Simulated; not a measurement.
# Polarisability and absorbance of two-dimensional Bi2TeS2 (model structure), part 2 of 2

Wanted: the polarisability per area and the absorbance of a Bi2TeS2 (model structure) sheet. The cell was made here by substitution or stacking, whether or not such a phase is known.

DFT, PBE, plane-wave PAW, default files, scalar-relativistic, independent-particle optical response without local fields.

So far: Starting point; Relaxation.

## 3. Ground state and bands

First the ground state: is it a metal or has it a gap?

This step: DFT, PBE, plane-wave PAW, default files, scalar-relativistic, ground state.

The cell differs from the one that the last finished run ended in (c 37.419 → 22.060 Å).

input.yaml reads:

```yaml
crystal:
  lattice:
    - [4.1913125493, -3.0e-09, 0.0]
    - [2.0956562773, 3.6297831414, 0.0]
    - [0.0, 0.0, 22.06]
  atoms:
    - { symbol: Bi, position: [0.3333333333, 0.3333333333, 0.4011862386] }
    - { symbol: Bi, position: [0.6666666667, 0.6666666667, 0.5988137614] }
    - { symbol: Te, position: [0.0, 0.0, 0.5] }
    - { symbol: S, position: [0.3333333333, 0.3333333333, 0.6599181529] }
    - { symbol: S, position: [0.6666666667, 0.6666666667, 0.3400818471] }
kpoints:
  mp_grid: { grid: [7, 7, 1] }
  band_path:
    path:
      - [0.0, 0.0, 0.0]
      - [0.0, -0.5, 0.0]
      - [0.33333333, -0.33333333, 0.0]
      - [0.0, 0.0, 0.0]
    npoints: 20
scf:
  occupations: { method: fermi_dirac, width: 0.05 }
  n_extra_bands: 9
hamiltonian:
  xc: pbe
  pseudopotentials: { kind: paw }
output:
  forces: true
  stress: true
  populations: true
  write_bands: true
```

Started as:

```bash
> dft run input.yaml --threads 4 --pin off --max-ram 8192MiB --backend cpu --events-out ev --progress --plain --runs-dir out
```

Numbers of over 12 decimals in the logs are rounded to 6 here.

The program printed:

```text
[...]
Crystal: 5 atoms, lattice volume = 335.611 Å³
Basis set: ecut = 420 eV, 6487 PW (Γ), exchange–correlation on 60×60×300 points (8 copies of the dense FFT grid, shifted against one another)
Bands: 38, of which v1, the nominal top of the filled ones, is band 29 counted from 1 (28 counted from 0)
Symmetry: 12 space group operations
[...]
k-points: 8 of 49
[...]
SCF iter   1: F=—  HF=-33578.479388 eV  |F-HF|=—  |Δ(HF+E_count)|=         —  Δρ=1.32e-3  dr2=4.25e-2  ethr=1.77e-3  ⟨swp⟩=9.2  Hψ=1612  notcnv=0  defer=6
[...]
SCF iter   7: F=-33578.476531 eV  HF=-33578.476531 eV  |F-HF|=5.09e-10  |Δ(HF+E_count)|=   3.57e-7  Δρ=2.93e-6  dr2=5.58e-8  ethr=1.72e-10  ⟨swp⟩=14.6  Hψ=1789  notcnv=0
SCF 1 converged in 7 iterations: F = -33578.476531 eV  dr2 = 5.58e-8
[...]
NSCF: frozen V_eff on 61 k-points
SCF converged after 7 iterations
Free energy (F): -33578.476531 eV
[...]
Internal energy: -33578.476530 eV  (E = F + TS)
E sigma→0 (E₀):  -33578.476530 eV
Entropy (-TS):   -0.000001 eV (-0.000 meV/atom)
Fermi energy:    0.401947 eV
[...]
--- Forces (eV/Å), atoms counted from 1 ---
  atom   1  Bi    -0.00000000     0.00000000     0.00521473
  atom   2  Bi     0.00000000    -0.00000000    -0.00521473
  atom   3  Te    -0.00000000     0.00000000     0.00000000
  atom   4  S      0.00000000     0.00000000     0.00795682
  atom   5  S      0.00000000    -0.00000000    -0.00795682
  max |Σ_I F_I| component: 8.33e-17 eV/Å
--- Stress (GPa, compression-positive) ---
        0.017792      -0.000000       0.000000
        0.000000       0.017792      -0.000000
        0.000000      -0.000000       0.015958
  P = ⅓ Tr σ = 0.0172 GPa (0.172 kbar)
--- Band table (eV; the first three rows and the last of 8) ---
  k-point 0: bands = [... 25 lower, -1.0360, -1.0150, -0.2322, -0.2322, 1.0021, 1.8478, 1.8478, 2.6093, ... 5 higher]
  k-point 1: bands = [... 25 lower, -1.2790, -0.6568, -0.4786, -0.3240, 1.1132, 2.1100, 2.1213, 2.4483, ... 5 higher]
  k-point 2: bands = [... 25 lower, -1.4076, -1.1775, -0.5357, -0.5345, 1.3182, 2.3027, 2.4638, 3.2533, ... 5 higher]
  k-point 7: bands = [... 25 lower, -2.2521, -1.2448, -0.7149, -0.5502, 2.2801, 2.3912, 2.5682, 3.9824, ... 5 higher]
--- Löwdin populations: 5 sites ---
  site symbol       q [e]
     0     Bi     14.3039
     1     Bi     14.3039
     2     Te     16.3388
     3      S      6.4237
     4      S      6.4237
  spilling = 0.003552 (of n_electrons = 58.000000)
```

Run time: 4.6 s. Hardware: 4 threads of Intel Xeon Platinum 8488C (Sapphire Rapids), shared host; peak memory 0.91 GiB; 17 s of CPU time.

Reading the cycles: dr2 is the Hartree energy of the density residual (eV), the measure of convergence; HF is the Harris–Foulkes estimate of the energy, which meets the free energy F at convergence.

This step gave:

* free energy: -33578.4765 eV
* Fermi energy: 0.4019 eV
* gap by band count: 1.234 eV
* electrons: 58
* symmetry operations: 12
* gap on the path: 1.234 eV
* least direct gap on the path: 1.234 eV

There is a gap, 1.23 eV on the path, so no carriers' term is needed. The cell is left with forces up to 0.01 eV/Å after its relaxation.

The electronic bands at the labelled points (eV, zero at the Fermi level; v1 is the highest filled band, c1 the lowest empty one):

| point | v4 | v3 | v2 | v1 | c1 | c2 | c3 | c4 |
| --- | --- | --- | --- | --- | --- | --- | --- | --- |
| Γ | -1.44 | -1.42 | -0.63 | -0.63 | 0.60 | 1.45 | 1.45 | 2.21 |
| halfway | -1.73 | -1.48 | -0.88 | -0.87 | 0.90 | 1.79 | 1.99 | 2.75 |
| M | -2.24 | -1.60 | -1.31 | -1.12 | 0.85 | 2.21 | 2.23 | 2.89 |
| halfway | -2.87 | -1.60 | -1.11 | -1.04 | 1.67 | 1.71 | 2.25 | 3.46 |
| K | -2.90 | -1.74 | -1.03 | -1.03 | 1.97 | 2.10 | 2.10 | 3.99 |
| halfway | -2.22 | -1.36 | -0.91 | -0.83 | 1.22 | 1.88 | 1.89 | 2.61 |
| Γ | -1.44 | -1.42 | -0.63 | -0.63 | 0.60 | 1.45 | 1.45 | 2.21 |

## 4. Spectrum

The spectrum is a sum over vertical transitions between filled and empty bands at the fixed density, so many empty bands are needed.

This step: DFT, PBE, plane-wave PAW, default files, scalar-relativistic, independent-particle optical response without local fields.

input.yaml, the sections that differ from step 3:

```yaml
kpoints:
  mp_grid: { grid: [7, 7, 1] }
scf:
  occupations: { method: fixed }
output:
  optics:
    e_range: [0, 12]
    de: 0.05
    sigma: 0.15
    nscf_kmesh: { grid: [12, 12, 1] }
    bands: { spectra_wanted_up_to: 12 }
# crystal, hamiltonian: as in step 3
```

The program printed:

```text
[...]
Crystal: 5 atoms, lattice volume = 335.611 Å³
Basis set: ecut = 420 eV, 6487 PW (Γ)
Bands: 35, of which v1, the nominal top of the filled ones, is band 29 counted from 1 (28 counted from 0)
Symmetry: 12 space group operations
[...]
k-points: 8 of 49
[...]
SCF iter   1: F=—  HF=-33578.479538 eV  |F-HF|=—  |Δ(HF+E_count)|=         —  Δρ=1.33e-3  dr2=4.02e-2  ethr=1.77e-3  ⟨swp⟩=5.9  Hψ=1095  notcnv=0  defer=26
[...]
SCF iter  10: F=-33578.476521 eV  HF=-33578.476521 eV  |F-HF|=5.09e-11  |Δ(HF+E_count)|=  8.00e-11  Δρ=3.75e-8  dr2=5.56e-12  ethr=1.00e-12  ⟨swp⟩=12.2  Hψ=1475  notcnv=0
SCF 1 converged in 10 iterations: F = -33578.476521 eV  dr2 = 5.56e-12
[...]
output.optics: what the bands over the 83 summed would add to eps1, eps2 and the energy-loss function is held between a lower and an upper bound (9 Lanczos steps). eps1, eps2 and their loss function (loss_summed_bands) are given on every row as the summed bands alone make them. Along an axis, on a row where the two bounds hold the loss function to about 1 % of the greater of itself and 0.5 % of |1/eps|, its cell (loss_completed) is given, with the completed eps1 and eps2 that it is formed of (a cell that is left empty reads nan in the table and null in the record). The two bounds hold it so along every axis on all 241 rows up to 12.000 eV. [rest of the remark cut]
SCF converged after 10 iterations
Free energy (F): -33578.476521 eV
[...]
Internal energy: -33578.476521 eV  (E = F + TS)
E sigma→0 (E₀):  -33578.476521 eV
Fermi energy:    -0.232339 eV
[...]
--- Band table (eV; the first three rows and the last of 8) ---
  k-point 0: bands = [... 25 lower, -1.0360, -1.0150, -0.2323, -0.2323, 1.0021, 1.8478, 1.8478, 2.6093, ... 2 higher]
  k-point 1: bands = [... 25 lower, -1.2790, -0.6568, -0.4786, -0.3240, 1.1132, 2.1100, 2.1213, 2.4483, ... 2 higher]
  k-point 2: bands = [... 25 lower, -1.4076, -1.1776, -0.5357, -0.5346, 1.3182, 2.3027, 2.4638, 3.2533, ... 2 higher]
  k-point 7: bands = [... 25 lower, -2.2521, -1.2449, -0.7149, -0.5503, 2.2801, 2.3912, 2.5682, 3.9824, ... 2 higher]
```

Wall time 33 s (4 threads); peak memory 1.3 GiB.

Read-outs, printed or worked out from the files:

| Item | Value |
| --- | --- |
| static polarisability along x | 15.20 Å |
| onset (0.5 % absorbance, or the direct gap if higher) | 1.234 eV |
| strongest absorbance peak | 2.024 eV |
| peak absorbance | 29.14 % |
| least direct gap on the mesh | 1.234 eV |
| bands summed | 83 |
| spectra valid up to | 17.24 eV |
| program's estimate of the k-sum error in Im epsilon | 0.11 % |
| electrons in the f-sum | 33.14 |

The absorbance of the free sheet, E ∥ x or y has structure finer than the step of the table below, so its rows give means over 0.25 eV, whole bins alone (the curve runs from 0 to 12 eV). Peaks (eV: height): 2.000: 29.0, 2.750: 29.1, 7.400: 15.2.

The absorbance of the free sheet, E ∥ x or y by photon energy; means over each step:

photon energy (eV), absorbance of the free sheet, E ∥ x or y (%) and a bar:
```
     0.75        0.0 
     1.00        0.1 
     1.25        2.4 ###
     1.50       10.2 ###########
     1.75       16.6 ##################
     2.00       27.4 #############################
     2.25       23.4 #########################
     2.50       24.1 #########################
     2.75       28.4 ##############################
     3.00       25.0 ##########################
     3.25       22.4 ########################
     3.50       20.8 ######################
     3.75       21.1 ######################
     4.00       12.4 #############
     4.25       11.1 ############
     4.50       11.9 #############
     4.75       10.3 ###########
     5.00       11.9 #############
     5.25       11.7 ############
     5.50       11.1 ############
     5.75       11.8 ############
     6.00       12.5 #############
     6.25       10.5 ###########
     6.50        8.6 #########
     6.75        9.1 ##########
     7.00       11.3 ############
     7.25       14.1 ###############
     7.50       14.9 ################
     7.75       13.1 ##############
     8.00       11.1 ############
     8.25        9.3 ##########
     8.50       10.0 ###########
     8.75        9.3 ##########
     9.00        8.6 #########
     9.25        8.1 #########
     9.50        7.6 ########
     9.75        7.4 ########
    10.00        8.2 #########
    10.25        8.5 #########
    10.50        8.7 #########
    10.75        9.1 ##########
    11.00        9.2 ##########
    11.25        8.5 #########
    11.50        6.9 #######
    11.75        5.5 ######
```

The Im polarisability per area, E ∥ x or y has structure finer than the step of the table below, so its rows give means over 0.5 eV, whole bins alone (the curve runs from 0 to 12 eV). Peaks (eV: height): 2.00: 33.8, 2.75: 24.5.

Table of Im polarisability per area, E ∥ x or y by photon energy; means over each step:

photon energy (eV), Im polarisability per area, E ∥ x or y (Å) and a bar:
```
      0.5        0.0 
      1.0        0.4 
      1.5       11.1 ############
      2.0       27.1 ##############################
      2.5       21.2 #######################
      3.0       18.6 #####################
      3.5       12.5 ##############
      4.0        6.7 #######
      4.5        4.6 #####
      5.0        4.1 #####
      5.5        3.6 ####
      6.0        3.6 ####
      6.5        2.4 ###
      7.0        2.9 ###
      7.5        3.6 ####
      8.0        2.5 ###
      8.5        2.0 ##
      9.0        1.6 ##
      9.5        1.4 ##
     10.0        1.4 ##
     10.5        1.4 ##
     11.0        1.4 ##
     11.5        1.0 #
```

Re polarisability per area, E ∥ x or y against photon energy:

| photon energy (eV) | Re polarisability per area, E ∥ x or y (Å) |
| --- | --- |
| 0.00 | 15.2 |
| 0.25 | 15.4 |
| 0.50 | 16.0 |
| 0.75 | 17.2 |
| 1.00 | 19.8 |
| 1.25 | 25.4 |
| 1.50 | 26.8 |
| 1.75 | 26.7 |
| 2.00 | 14.6 |
| 2.25 | 3.06 |
| 2.50 | 6.37 |
| 2.75 | 0.278 |
| 3.00 | -6.34 |
| 3.25 | -5.27 |
| 3.50 | -5.80 |
| 3.75 | -7.19 |
| 4.00 | -8.48 |
| 4.25 | -4.31 |
| 4.50 | -4.12 |
| 4.75 | -3.42 |
| 5.00 | -2.43 |
| 5.25 | -2.84 |
| 5.50 | -2.41 |
| 5.75 | -1.98 |
| 6.00 | -2.49 |
| 6.25 | -2.71 |
| 6.50 | -2.07 |
| 6.75 | -1.31 |
| 7.00 | -0.758 |
| 7.25 | -1.04 |
| 7.50 | -1.98 |
| 7.75 | -2.49 |
| 8.00 | -2.57 |
| 8.25 | -2.17 |
| 8.50 | -1.88 |
| 8.75 | -2.15 |
| 9.00 | -1.86 |
| 9.25 | -1.81 |
| 9.50 | -1.70 |
| 9.75 | -1.43 |
| 10.00 | -1.31 |
| 10.25 | -1.33 |
| 10.50 | -1.36 |
| 10.75 | -1.35 |
| 11.00 | -1.52 |
| 11.25 | -1.66 |
| 11.50 | -1.70 |
| 11.75 | -1.54 |
| 12.00 | -1.36 |

## 5. Static response with local fields

A static field by perturbation theory: the induced potential is included, and the Born charges come with it.

This step: DFT, PBE, plane-wave PAW, default files, scalar-relativistic, static field response by perturbation theory with local fields.

input.yaml, the sections that differ from step 4:

```yaml
crystal:
  lattice:
    - [4.1913125493, -3.0e-09, 0.0]
    - [2.0956562773, 3.6297831414, 0.0]
    - [0.0, 0.0, 22.06]
  atoms:
    - { symbol: Bi, position: [0.3333333333, 0.3333333333, 0.4011862386] }
    - { symbol: Bi, position: [0.6666666667, 0.6666666667, 0.5988137614] }
    - { symbol: Te, position: [0.0, 0.0, 0.5] }
    - { symbol: S, position: [0.3333333333, 0.3333333333, 0.6599181529] }
    - { symbol: S, position: [0.6666666667, 0.6666666667, 0.3400818471] }
  periodic: [true, true, false]
dielectric: {}
# kpoints, scf, hamiltonian: as in step 4
# output: removed
```

The program printed:

```text
[...]
Warning: crystal.symmetry: narrowed to the stabiliser of the run's FFT grids — unitary ops 12 → 6. A dielectric: run reduces its k-points by its symmetry operations and, unless it solves one direction alone, fills in the field directions that it does not solve by them, which is exact only for operations that map its FFT grids onto themselves: under any other, a row that it fills in would bear another direction's share of the grids' error, or an atom's Born charges a like atom's. Excluded: 6 operations. The run can therefore solve more perturbations, solve them on more k-points, or both, and cost more. [rest of the remark cut]
[...]
Crystal: 5 atoms, lattice volume = 576.764 Å³
Basis set: ecut = 420 eV, 11113 PW (Γ), exchange–correlation on 60×60×512 points (8 copies of the dense FFT grid, shifted against one another)
Bands: 35, of which v1, the nominal top of the filled ones, is band 29 counted from 1 (28 counted from 0)
Symmetry: 12 space group operations
k-points: 16 of 49 (irreducible under 2 space group operations, time reversal used)
[...]
SCF iter   1: F=—  HF=-33578.480097 eV  |F-HF|=—  |Δ(HF+E_count)|=         —  Δρ=1.03e-3  dr2=4.15e-2  ethr=1.77e-3  ⟨swp⟩=7.9  Hψ=2510  notcnv=0  defer=57
[...]
SCF iter  10: F=-33578.476516 eV  HF=-33578.476516 eV  |F-HF|=8.73e-11  |Δ(HF+E_count)|=  4.37e-10  Δρ=7.06e-8  dr2=3.31e-11  ethr=1.00e-12  ⟨swp⟩=28.2  Hψ=4136  notcnv=0
the search or the solves at the SCF's close seem to have found levels that the self-consistency loop had missed (the run counts 1). By its estimate they hold under 1e-12 electrons; where the run keeps them, the occupations were computed again with them
SCF 1 converged in 10 iterations: F = -33578.476516 eV  dr2 = 3.31e-11
[...]
DFPT response loops at Γ: preconditioner auto → none (the input reference at scf.mixing.eps_inf says where Resta's filter doesn't serve); β = 0.50; Broyden in place of MSR1
── the response to a field inside a basis, on 10×10×1 k-points: an SCF that follows is theirs, and a resumed run solves both again ──
Bands: 30, of which v1, the nominal top of the filled ones, is band 29 counted from 1 (28 counted from 0)
k-points: 30
[...]
Eigensolver: Dense (30 Hₖ)
SCF iter   1: F=—  HF=-33578.457766 eV  |F-HF|=—  |Δ(HF+E_count)|=         —  Δρ=1.60e-4  dr2=3.18e-4  ethr=1.00e-1
[...]
SCF iter   6: F=-33578.457700 eV  HF=-33578.457700 eV  |F-HF|=3.19e-9  |Δ(HF+E_count)|=   8.94e-8  Δρ=6.66e-7  dr2=2.97e-9  ethr=1.75e-10
SCF 1 converged in 6 iterations: F = -33578.457700 eV  dr2 = 2.97e-9
[...]
SCF converged after 10 iterations
Free energy (F): -33578.476516 eV
[...]
Internal energy: -33578.476516 eV  (E = F + TS)
E sigma→0 (E₀):  -33578.476516 eV
Fermi energy:    -6.231497 eV
[...]
--- Band table (eV; the first three rows and the last of 16) ---
  k-point 0: bands = [... 25 lower, -7.0351, -7.0142, -6.2315, -6.2315, -4.9970, -4.1514, -4.1514, -3.3899, ... 2 higher]
  k-point 1: bands = [... 25 lower, -7.2782, -6.6560, -6.4778, -6.3232, -4.8860, -3.8892, -3.8779, -3.5509, ... 2 higher]
  k-point 2: bands = [... 25 lower, -7.4068, -7.1767, -6.5349, -6.5338, -4.6810, -3.6965, -3.5354, -2.7458, ... 2 higher]
  k-point 15: bands = [... 25 lower, -8.2513, -7.2441, -6.7141, -6.5495, -3.7191, -3.6080, -3.4309, -2.0168, ... 2 higher]
--- Dielectric response (ions clamped): 3 representative field directions + reference, inside a basis on a mesh of 100 k-points (Σ response iterations 21) ---
  ε∞ (high-frequency dielectric tensor):
        5.728031    -0.000000    -0.000000
       -0.000000     5.728031    -0.000000
       -0.000000    -0.000000     1.228569
  α∞ (the layer's polarisability for a field applied outside it; Å, Gaussian; ε∞ is over the cell's 37.911 Å):
       14.263881    -0.000000    -0.000000
       -0.000000    14.263881    -0.000000
       -0.000000    -0.000000     0.689563
  Born effective charges Z* (e; rows j = field, columns β = displacement):
    site 0:
         6.92905   -0.00000   -0.00000
        -0.00000    6.92905   -0.00000
        -0.00000   -0.00000    0.27021
    site 1:
         6.92905   -0.00000   -0.00000
        -0.00000    6.92905   -0.00000
        -0.00000   -0.00000    0.27021
    site 2:
        -3.96950    0.00000    0.00000
         0.00000   -3.96950    0.00000
         0.00000    0.00000   -0.27729
    site 3:
        -4.94430    0.00000    0.00000
         0.00000   -4.94430    0.00000
         0.00000    0.00000   -0.13156
    site 4:
        -4.94430    0.00000    0.00000
         0.00000   -4.94430   -0.00000
         0.00000    0.00000   -0.13156
  Z* charge neutrality: 1.122e-2 e pre-enforcement
  solved inside a basis spanned on kpoints, on 10×10×1 k-points transformed towards the longest dipole: ε∞ is read to err by 2.8e-2, Z* by 7.0e-2 e (field_mesh: kpoints solves on kpoints); Z* is corrected for what the basis lacks
```

Run time: 79 s. Hardware: 4 threads; peak memory 2.4 GiB; 4.8 min of CPU time.

Numbers from this step:

- static polarisability along x: 14.26 Å

Polarisability per area with local fields (Å):

```
14.26  0.00  0.00
 0.00 14.26  0.00
 0.00  0.00  0.69
```

Diagonal elements. Born, by row:

| atom | Z*xx (e) | Z*yy (e) | Z*zz (e) |
| --- | --- | --- | --- |
| Bi1 | 6.929 | 6.929 | 0.27 |
| Bi2 | 6.929 | 6.929 | 0.27 |
| Te3 | -3.969 | -3.969 | -0.277 |
| S4 | -4.944 | -4.944 | -0.132 |
| S5 | -4.944 | -4.944 | -0.132 |

The principal values of the polarisability per area with local fields are 0.69, 14.26 and 14.26 Å.

## 6. Outcome

```yaml
gap_on_the_path: 1.23 eV
least_direct_gap_on_the_path: 1.23 eV
static_polarisability_along_x: 15.2 Å
onset_0p5_absorbance_or_the_direct_gap_if_higher: 1.23 eV
strongest_absorbance_peak: 2.02 eV
peak_absorbance: 29.1 %
static_polarisability_along_x_static_response_with_local_fields: 14.3 Å
```

In words: At this level (PBE, independent particles) the Bi2TeS2 sheet has a static in-plane polarisability of 15.20 Å (14.26 Å with local fields) and absorbs 22.8 % of green light at normal incidence. The gap on the path is direct, 1.23 eV. Lines 0.15 eV wide carry a tail of absorption under the direct gap, past the threshold already at 1.14 eV. In the base run the highest peak of the absorbance is 29.1 % of normally incident light, at 2.02 eV (E ∥ x, up to 12 eV). With local fields and the functional's kernel the static response is 14.3 against 15.2 for independent particles (-6 %). In the base spectrum excitons and phonon-assisted transitions are missing, and so are local fields; PBE gaps are as a rule too small, which pulls the onset down and the polarisability up, while the missing spin-orbit coupling works the other way with such heavy atoms. In the base run ε includes the program's bounded estimate of what the bands above those summed add. Spin-orbit coupling is left out although heavy atoms are present. In the base run the cell is 22.1 Å high, and the in-plane polarisability is (ε − 1) times that height over 4π; a run in another cell uses its own height.

[Logs are printed without paths, hosts, clocks, repeated set-up lines and the standing remarks that a program may print on its own settings, such as how far it seeks lower states.]

[Hosts, paths, dates, database ids (printed as entryN), source tags and the programs' standing remarks are cut or masked in the printed files.]
